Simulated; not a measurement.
# CuAgO2 (Pmmm): ballistic conductance, part 2 of 3

Aim: how many channels does CuAgO2 (Pmmm) offer at the Fermi level, and how does that depend on direction?

unnamed code; plane-wave DFT, PBE, PAW files; ballistic transport by layer matching (Landauer), zero bias.

So far, lead conductance per cell (G₀): step 3 (current along the normal of (100)) 0.987.

### Step 4. Current along the normal of (010)

The cell is set up so that its first two vectors span the (010) plane. A perfect crystal passes every channel, so the count of right-moving states at the Fermi level is the result.

This run holds the same structure in another cell (a 3.354 → 5.404 Å, b 5.404 → 2.816 Å, c 2.816 → 3.354 Å).

The input, input.yaml:

```yaml
crystal:
  lattice:
    - [5.40417723, 0.0, 0.0]
    - [0.0, 2.81644281, 0.0]
    - [0.0, 0.0, 3.35389257]
  atoms:
    - { symbol: Ag, position: [0.0, 0.0, 0.0] }
    - { symbol: O, position: [0.27084978, 0.0, 0.5] }
    - { symbol: O, position: [0.72915022, 0.0, 0.5] }
    - { symbol: Cu, position: [0.5, 0.5, 0.5] }
hamiltonian:
  xc: pbe
scf:
  occupations: { method: fermi_dirac, width: 0.1 }
kpoints:
  mp_grid: { grid: [8, 14, 12] }
output:
  transmission:
    leads: [[0, 0]]
    kmesh: [16, 30]
    e_range: [-0.27, 0.27]
    de: 0.036
```

Run with:

```sh
> dft run input.yaml --threads 2 --pin off --max-ram 4096MiB --backend cpu --events-out ev --progress --plain --runs-dir out
```

Numbers of over 12 decimals in the logs are rounded to 6 here.

What it wrote:

```text
[...]
Crystal: 4 atoms, lattice volume = 51.048 Å³
Basis set: ecut = 420 eV, 1017 PW (Γ)
Bands: 30, of which v1, the nominal top of the filled ones, is band 25 counted from 1 (24 counted from 0)
Symmetry: 8 space group operations
[...]
k-points: 280 of 1344
[...]
SCF iter   1: F=—  HF=-15347.113843 eV  |F-HF|=—  |Δ(HF+E_count)|=         —  Δρ=8.98e-3  dr2=5.01e-2  ethr=1.77e-3  ⟨swp⟩=5.2  Hψ=30531  notcnv=0
[...]
SCF iter   9: F=-15347.109279 eV  HF=-15347.109279 eV  |F-HF|=1.30e-9  |Δ(HF+E_count)|=   1.11e-8  Δρ=2.32e-6  dr2=1.80e-9  ethr=2.00e-10  ⟨swp⟩=2.0  Hψ=16540  notcnv=0
SCF 1 converged in 9 iterations: F = -15347.109279 eV  dr2 = 1.80e-9
[...]
transmission: 75 of 720 steps passed
transmission: 145 of 720 steps passed
[...]
transmission: 720 of 720 steps passed
SCF converged after 9 iterations
Free energy (F): -15347.109279 eV
[...]
Internal energy: -15347.044026 eV  (E = F + TS)
E sigma→0 (E₀):  -15347.076652 eV
Entropy (-TS):   -0.065253 eV (-16.313 meV/atom)
Fermi energy:    10.898623 eV
[...]
--- Band table (eV; the first three rows and the last of 280) ---
  k-point 0: bands = [... 21 lower, 8.1798, 8.4510, 8.7938, 11.3308, 11.8796, 11.8936, 16.4799, 17.8951, ... 1 higher]
  k-point 1: bands = [... 21 lower, 8.2820, 8.5777, 8.8081, 11.2460, 11.8708, 12.0993, 16.6742, 17.6853, ... 1 higher]
  k-point 2: bands = [... 21 lower, 8.4957, 8.7928, 8.8332, 11.0525, 11.8459, 12.6450, 17.1195, 17.1951, ... 1 higher]
  k-point 279: bands = [... 21 lower, 8.9777, 9.3331, 9.7946, 9.8342, 10.7889, 15.1214, 15.6755, 20.8329, ... 1 higher]
--- Transmission ---
  basis      : 131 plane waves across, 5 finite elements along
  points     : 144, standing for a mesh of 16 x 30
[...]
crystal 0  : Ag1O2Cu1, at the sites [0, 0], period 3.3539 Å: whole cells are its period
[...]
filled         : 5.2 meV under the level at which it is neutral
    channels       : 8.625000e-1 a spin
[...]
slowest decay  : 0.0220 /Å at (0.3125, 0.3333)
```

Run time: 5.4 min. Hardware: 2 threads of Arm Neoverse V1, shared host; peak memory 0.52 GiB; 10 min of CPU time.

This step gave:

| Property | Result |
| --- | --- |
| cell area | 15.22 Å² |
| ballistic conductance of the lead | 4.39e14 S/m² |
| estimated errors of the lead's conductance | 0, 6.8, 0.1 % (band edges, k-mesh, distance from neutral) |
| lead conductance per cell | 0.8625 G₀ |

Per spin. Table of open channels, zone mean, lead by energy, zero at the Fermi level:

| energy (eV) | open channels, zone mean, lead |
| --- | --- |
| -0.270 | 0.833 |
| -0.234 | 0.879 |
| -0.198 | 0.896 |
| -0.162 | 0.902 |
| -0.126 | 0.919 |
| -0.090 | 0.904 |
| -0.054 | 0.842 |
| -0.018 | 0.883 |
| 0.018 | 0.863 |
| 0.054 | 0.867 |
| 0.090 | 0.815 |
| 0.126 | 0.756 |
| 0.162 | 0.694 |
| 0.198 | 0.673 |
| 0.234 | 0.610 |
| 0.270 | 0.585 |

Open channels over k1 and k2. At -0.0180 eV from the Fermi level (the log's summary may quote the solved energy on the other side of it).

Ten even steps from '_' (0.00) to '@' (2.00), each cell a mean:
```
@@@@++++++++++++++++++++++++++@@
####::======================::##
====##____==============____##==
====@@--__--==========--__--@@==
==##@@@@____==========____@@@@##
==++@@@@____==========____@@@@++
======##..==============..##====
........==================......
________==================______
________==================______
________==================______
________==================______
________==================______
________==================______
======**--==============--**====
====##@@__..==========..__@@##==
==%%@@@@____==========____@@@@%%
====@@++__..==========..__++@@==
====@@____==============____@@==
++++..======================..++
@@@@==========================@@
@@@@==========================@@
```
Columns: k1 (b1) from -0.5 to 0.438; rows upwards: k2 (b2) from -0.5 to 0.467.

K parallel (0, 0); listed up to 1.5 Å⁻¹. Table of Im kz of the slowest decaying states by energy, zero at the Fermi level:

| energy (eV) | decay 1 (Å⁻¹) | decay 2 (Å⁻¹) | decay 3 (Å⁻¹) | decay 4 (Å⁻¹) |
| --- | --- | --- | --- | --- |
| -0.270 | 0.291 | 0.342 | 0.561 | 0.797 |
| -0.234 | 0.254 | 0.338 | 0.560 | 0.799 |
| -0.198 | 0.180 | 0.334 | 0.559 | 0.801 |
| -0.162 | 0.313 | 0.330 | 0.558 | 0.803 |
| -0.126 | 0.326 | 0.370 | 0.557 | 0.805 |
| -0.090 | 0.321 | 0.406 | 0.556 | 0.807 |
| -0.054 | 0.317 | 0.434 | 0.556 | 0.808 |
| -0.018 | 0.313 | 0.456 | 0.554 | 0.810 |
| 0.018 | 0.308 | 0.476 | 0.553 | 0.812 |
| 0.054 | 0.303 | 0.493 | 0.552 | 0.814 |
| 0.090 | 0.298 | 0.509 | 0.551 | 0.816 |
| 0.126 | 0.293 | 0.523 | 0.550 | 0.817 |
| 0.162 | 0.288 | 0.536 | 0.549 | 0.819 |
| 0.198 | 0.282 | 0.548 | 0.548 | 0.821 |
| 0.234 | 0.277 | 0.546 | 0.559 | 0.822 |
| 0.270 | 0.271 | 0.545 | 0.570 | 0.824 |

The ballistic conductance of the lead is 4.4e14 S/m², 4.1 % over the 4.2e14 S/m² of the last finished run, within the error estimates, leads' steps apart, of 8.1 and 6.8 %.

### Step 5. Current along the normal of (001)

The cell is set up so that its first two vectors span the (001) plane. A perfect crystal passes every channel, so the count of right-moving states at the Fermi level is the result.

System of this step: CuAgO2. The structure is orthorhombic, space group Pmmm (No. 47). Conventional cell: a = 2.816 Å, b = 3.354 Å, c = 5.404 Å, α = 90.00°, β = 90.00°, γ = 90.00°. Nearest to Ag lie 4 O at 2.23 Å. O has 2 Cu at 1.88 Å and 2 Ag at 2.23 Å nearest. Nearest to Cu lie 4 O at 1.88 Å. built on the (0 0 1) plane. Farther neighbours and most contacts between anions are not listed.

The input, input.yaml:

```yaml
crystal:
  lattice:
    - [2.81644281, 0.0, 0.0]
    - [0.0, 3.35389257, 0.0]
    - [0.0, 0.0, 5.40417723]
  atoms:
    - { symbol: Ag, position: [0.0, 0.0, 0.0] }
    - { symbol: O, position: [0.0, 0.5, 0.27084978] }
    - { symbol: Cu, position: [0.5, 0.5, 0.5] }
    - { symbol: O, position: [0.0, 0.5, 0.72915022] }
hamiltonian:
  xc: pbe
scf:
  occupations: { method: fermi_dirac, width: 0.1 }
kpoints:
  mp_grid: { grid: [14, 12, 8] }
output:
  transmission:
    leads: [[0, 0]]
    kmesh: [30, 24]
    e_range: [-0.27, 0.27]
    de: 0.036
```

What it wrote:

```text
[...]
Crystal: 4 atoms, lattice volume = 51.048 Å³
Basis set: ecut = 420 eV, 1017 PW (Γ)
Bands: 30, of which v1, the nominal top of the filled ones, is band 25 counted from 1 (24 counted from 0)
Symmetry: 8 space group operations
[...]
k-points: 280 of 1344
[...]
SCF iter   1: F=—  HF=-15347.113758 eV  |F-HF|=—  |Δ(HF+E_count)|=         —  Δρ=8.98e-3  dr2=5.00e-2  ethr=1.77e-3  ⟨swp⟩=5.2  Hψ=30288  notcnv=0
[...]
SCF iter   9: F=-15347.109279 eV  HF=-15347.109279 eV  |F-HF|=1.33e-9  |Δ(HF+E_count)|=   1.14e-8  Δρ=2.34e-6  dr2=1.84e-9  ethr=2.00e-10  ⟨swp⟩=2.0  Hψ=16539  notcnv=0
SCF 1 converged in 9 iterations: F = -15347.109279 eV  dr2 = 1.84e-9
[...]
transmission: 147 of 1456 steps passed
transmission: 294 of 1456 steps passed
[...]
transmission: 1456 of 1456 steps passed
SCF converged after 9 iterations
Free energy (F): -15347.109279 eV
[...]
Internal energy: -15347.044026 eV  (E = F + TS)
E sigma→0 (E₀):  -15347.076652 eV
Entropy (-TS):   -0.065253 eV (-16.313 meV/atom)
Fermi energy:    10.898623 eV
[...]
--- Band table (eV; the first three rows and the last of 280) ---
  k-point 0: bands = [... 21 lower, 8.1798, 8.4510, 8.7938, 11.3308, 11.8796, 11.8936, 16.4799, 17.8951, ... 1 higher]
  k-point 1: bands = [... 21 lower, 8.3099, 8.3698, 8.7535, 11.2334, 11.8429, 12.1164, 16.0495, 18.4602, ... 1 higher]
  k-point 2: bands = [... 21 lower, 8.6077, 8.6482, 8.7288, 10.9636, 11.7501, 12.6476, 15.3613, 19.5316, ... 1 higher]
  k-point 279: bands = [... 21 lower, 8.9777, 9.3331, 9.7946, 9.8342, 10.7889, 15.1214, 15.6755, 20.8329, ... 1 higher]
--- Transmission ---
  basis      : 83 plane waves across, 7 finite elements along
  points     : 208, standing for a mesh of 30 x 24
[...]
crystal 0  : O2Ag1Cu1, at the sites [0, 0], period 5.4042 Å: whole cells are its period
[...]
filled         : 5.5 meV under the level at which it is neutral
    channels       : 7.138889e-1 a spin
[...]
slowest decay  : 0.0178 /Å at (0.5000, 0.0417)
```

Wall time 3 min (2 threads); peak memory 0.53 GiB.

Numbers from this step:

- cell area: 9.446 Å²
- ballistic conductance of the lead: 5.80e14 S/m²
- estimated errors of the lead's conductance: 0, 4.3, 0.4 % (band edges, k-mesh, distance from neutral)
- lead conductance per cell: 0.7066 G₀

Per spin. Table of open channels, zone mean, lead by energy, zero at the Fermi level:

| energy (eV) | open channels, zone mean, lead |
| --- | --- |
| -0.270 | 0.564 |
| -0.234 | 0.544 |
| -0.198 | 0.564 |
| -0.162 | 0.568 |
| -0.126 | 0.613 |
| -0.090 | 0.694 |
| -0.054 | 0.686 |
| -0.018 | 0.697 |
| 0.018 | 0.714 |
| 0.054 | 0.742 |
| 0.090 | 0.738 |
| 0.126 | 0.760 |
| 0.162 | 0.746 |
| 0.198 | 0.771 |
| 0.234 | 0.765 |
| 0.270 | 0.776 |

Open channels over k1 and k2. At -0.0180 eV from the Fermi level (the log's summary may quote the solved energy on the other side of it).

Ten even steps from '_' (0.00) to '@' (2.00):
```
++++++++++++++++______________________________++++++++++++++
++++++++++++++++______________________________++++++++++++++
__++++++++++++++______________________________++++++++++++++
____++++++++++++++__________________________++++++++++++++__
______++++++++++++__________________________++++++++++++____
______++++++++++++++______________________++++++++++++++____
______++++++++++++++______++++++++++______++++++++++++++____
++++++++++++++++++++++++++++++++++++++++++++++++++++++++++++
++++++____++++++++@@@@++++++++++++++++++@@@@++++++++____++++
++++++@@______@@@@@@@@++++++++++++++++++@@@@@@@@______@@++++
______++++++++++@@@@@@++++++++++++++++++@@@@@@++++++++++____
______++++++++++@@@@@@++++++++++++++++++@@@@@@++++++++++____
______++++++++++@@@@@@++++++++++++++++++@@@@@@++++++++++____
++++++@@______@@@@@@@@++++++++++++++++++@@@@@@@@______@@++++
++++++____++++++++@@@@++++++++++++++++++@@@@++++++++____++++
++++++++++++++++++++++++++++++++++++++++++++++++++++++++++++
______++++++++++++++______++++++++++______++++++++++++++____
______++++++++++++++______________________++++++++++++++____
______++++++++++++__________________________++++++++++++____
____++++++++++++++__________________________++++++++++++++__
__++++++++++++++______________________________++++++++++++++
++++++++++++++++______________________________++++++++++++++
++++++++++++++++______________________________++++++++++++++
++++++++++++++++______________________________++++++++++++++
```
Columns: k1 (b1) from -0.5 to 0.467; rows upwards: k2 (b2) from -0.5 to 0.458.

K parallel (0, 0); listed up to 1.5 Å⁻¹. Table of Im kz of the slowest decaying states by energy, zero at the Fermi level:

| energy (eV) | decay 1 (Å⁻¹) | decay 2 (Å⁻¹) | decay 3 (Å⁻¹) |
| --- | --- | --- | --- |
| -0.270 | 0.266 | 0.413 | 0.681 |
| -0.234 | 0.264 | 0.411 | 0.685 |
| -0.198 | 0.262 | 0.409 | 0.689 |
| -0.162 | 0.260 | 0.407 | 0.693 |
| -0.126 | 0.258 | 0.404 | 0.698 |
| -0.090 | 0.256 | 0.401 | 0.702 |
| -0.054 | 0.253 | 0.398 | 0.706 |
| -0.018 | 0.250 | 0.394 | 0.710 |
| 0.018 | 0.248 | 0.390 | 0.714 |
| 0.054 | 0.245 | 0.386 | 0.718 |
| 0.090 | 0.242 | 0.381 | 0.721 |
| 0.126 | 0.238 | 0.375 | 0.725 |
| 0.162 | 0.235 | 0.369 | 0.729 |
| 0.198 | 0.231 | 0.362 | 0.733 |
| 0.234 | 0.228 | 0.355 | 0.737 |
| 0.270 | 0.224 | 0.347 | 0.740 |

The ballistic conductance of the lead is 5.8e14 S/m², 32 % over the 4.4e14 S/m² of the last finished run.

### Step 6. Figures of merit

This step: plane-wave DFT, PBE, PAW files; ballistic transport by layer matching (Landauer), zero bias; Drude sums at 300 K from the states by energy.

Numbers from this step:

| Quantity | Value |
| --- | --- |
| neutral level | 0.006283 eV from the run's Fermi level |
| DOS at the Fermi level | 1.998 states/eV a cell |
| DOS at the Fermi level per atom | 0.4996 states/eV an atom |
| plasma energies | 2.980, 3.247, 3.862 eV |
| r.m.s. Fermi speed | 334486 m/s |
| resistivity × relaxation time, principal values | 3.28e-21, 4.64e-21, 5.51e-21 Ω m s |
| resistivity × relaxation time | 4.27e-21 Ω m s |

Conductivity over relaxation time, 300 K, Cartesian axes of the cell (S/(m s)):

```
215466000000000000000                     0                     0
                    0 181531000000000000000                     0
                    0                     0 304764000000000000000
```

Table of density of states, thermal kernel of 300 K by energy, zero at the neutral level; read off at these points:

energy (eV), density of states, thermal kernel of 300 K (states/eV a cell) and a bar:
```
    -1.50       1.22 ################
    -1.35       1.03 ##############
    -1.20       1.12 ###############
    -1.05       1.21 ################
    -0.95       1.55 #####################
    -0.85       2.06 ############################
    -0.80       2.01 ###########################
    -0.65       1.58 #####################
    -0.50       1.61 ######################
    -0.35       1.58 #####################
    -0.20       1.76 ########################
    -0.05       1.96 ##########################
     0.00       2.00 ###########################
     0.05       2.06 ############################
     0.20       2.22 ##############################
     0.35       2.20 ##############################
     0.50       1.96 ##########################
     0.65       2.17 #############################
     0.80       2.00 ###########################
     0.95       0.91 ############
     1.05       0.25 ###
     1.20       0.05 
     1.35       0.07 
     1.50       0.09
```

(Part 2 of 3 ends here.)

[Logs are printed without paths, hosts, clocks, repeated set-up lines and the standing remarks that a program may print on its own settings, such as how far it seeks lower states.]

[Hosts, paths, dates, database ids (printed as entryN), source tags and the programs' standing remarks are cut or masked in the printed files.]
